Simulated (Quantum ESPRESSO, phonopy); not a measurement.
## SiC: pressure against volume, fitted and tested on a withheld row

System: SiC, 1 Si and 1 C in the cell, space group F-43m. From the study “SiC (F-43m): phonons against volume”.

Method: DFT LDA, scalar-relativistic, plane waves, GBRV ultrasoft pseudopotentials (Quantum ESPRESSO 7.5). Settings shared by all rows: cutoff 45 Ry. The printed pressures lie 0.11 GPa below −dE/dV of the same runs on average, in a series that spans 18 GPa: energy and stress disagree, as they do when the basis is incomplete, so the pressures are not converged. The supercell is 7.6 Å across at its narrowest and was not tested against a larger one: only its own wavevectors are exact, and acoustic branches between them, with the entropy at low temperature, can be off.

Results; the value marked ? is withheld:

| volume (Å³/atom) | pressure (GPa) |
| --- | --- |
| 9.8314 | 7.39 |
| 9.9834 | ? |
| 10.135 | -0.01 |
| 10.287 | -3.32 |
| 10.44 | -6.40 |
| 10.642 | -10.18 |

Choose a law, fit it, and give the withheld pressure (volume = 9.9834 Å³/atom).

**Law.** The bulk modulus is B = −dP/d ln V, and it changes with volume, so the pressure is fitted as a parabola in u = ln(V/10.287). In symbols, P = c0 + c1 u + c2 u², with pressure in GPa.

**Fit.** Least squares on 5 rows gives c0 = -3.3172, c1 = -216.671 and c2 = 432.524.

| volume (Å³/atom) | u | computed | fit | computed − fit |
| --- | --- | --- | --- | --- |
| 9.8314 | -0.0453 | 7.39 | 7.385 | 0.005 |
| 10.135 | -0.014886 | -0.01 | 0.004 | -0.014 |
| 10.287 | 0 | -3.32 | -3.317 | -0.003 |
| 10.44 | 0.014764 | -6.40 | -6.422 | 0.022 |
| 10.642 | 0.033927 | -10.18 | -10.170 | -0.010 |

At V = 10.287, where u = 0, the slope gives B = −dP/d ln V = 217 GPa. The fit crosses zero pressure at u = -0.0149, V = 10.14 Å³/atom.

**Prediction.** At volume = 9.9834 Å³/atom, u = -0.029957, so the law predicts 3.562 GPa. The computed value is 3.56 GPa, within one unit of its last digit of the prediction. The row lies between fitted rows, so this is an interpolation. The miss is of the size of the rounding of the printed values.

Wall times in the study that this comes from, which may hold more runs than are used here (LDA, SiC, cutoff 45 Ry), on shared hosts:

| program | run | atoms | k-mesh | supercell | hardware | runs | wall time |
| --- | --- | --- | --- | --- | --- | --- | --- |
| Quantum ESPRESSO's pw.x | SCF | 2 | 8×8×8 | – | 8 MPI ranks of Arm Neoverse V1 | 1 | 1.4 s |
| Quantum ESPRESSO's pw.x | cell relaxation | 2 | 10×10×10 | – | 8 MPI ranks of Arm Neoverse V1 | 1 | 4 s |
| Quantum ESPRESSO's pw.x | SCF | 2 | 12×12×12 | – | 8 MPI ranks of Arm Neoverse V1 | 6 | 1.9 to 2 s each |
| Quantum ESPRESSO's ph.x | phonons by linear response | 2 | 12×12×12 | – | 8 MPI ranks of Arm Neoverse V1 | 6 | 14 to 15 s each |
| Quantum ESPRESSO's pw.x | SCF | 54 in the unit cell | 3×3×3 | 3×3×3 | 4 MPI ranks of Arm Neoverse V1 | 7 | 10 to 12 min each |

Each time is that of one step. Some steps read the files of earlier runs, which need not all be listed here.

[Hosts, paths, dates, database ids (printed as entryN), source tags and the programs' standing remarks are cut or masked in the printed files.]

[A step with changed settings may run another functional than the one named; its input shows which.]
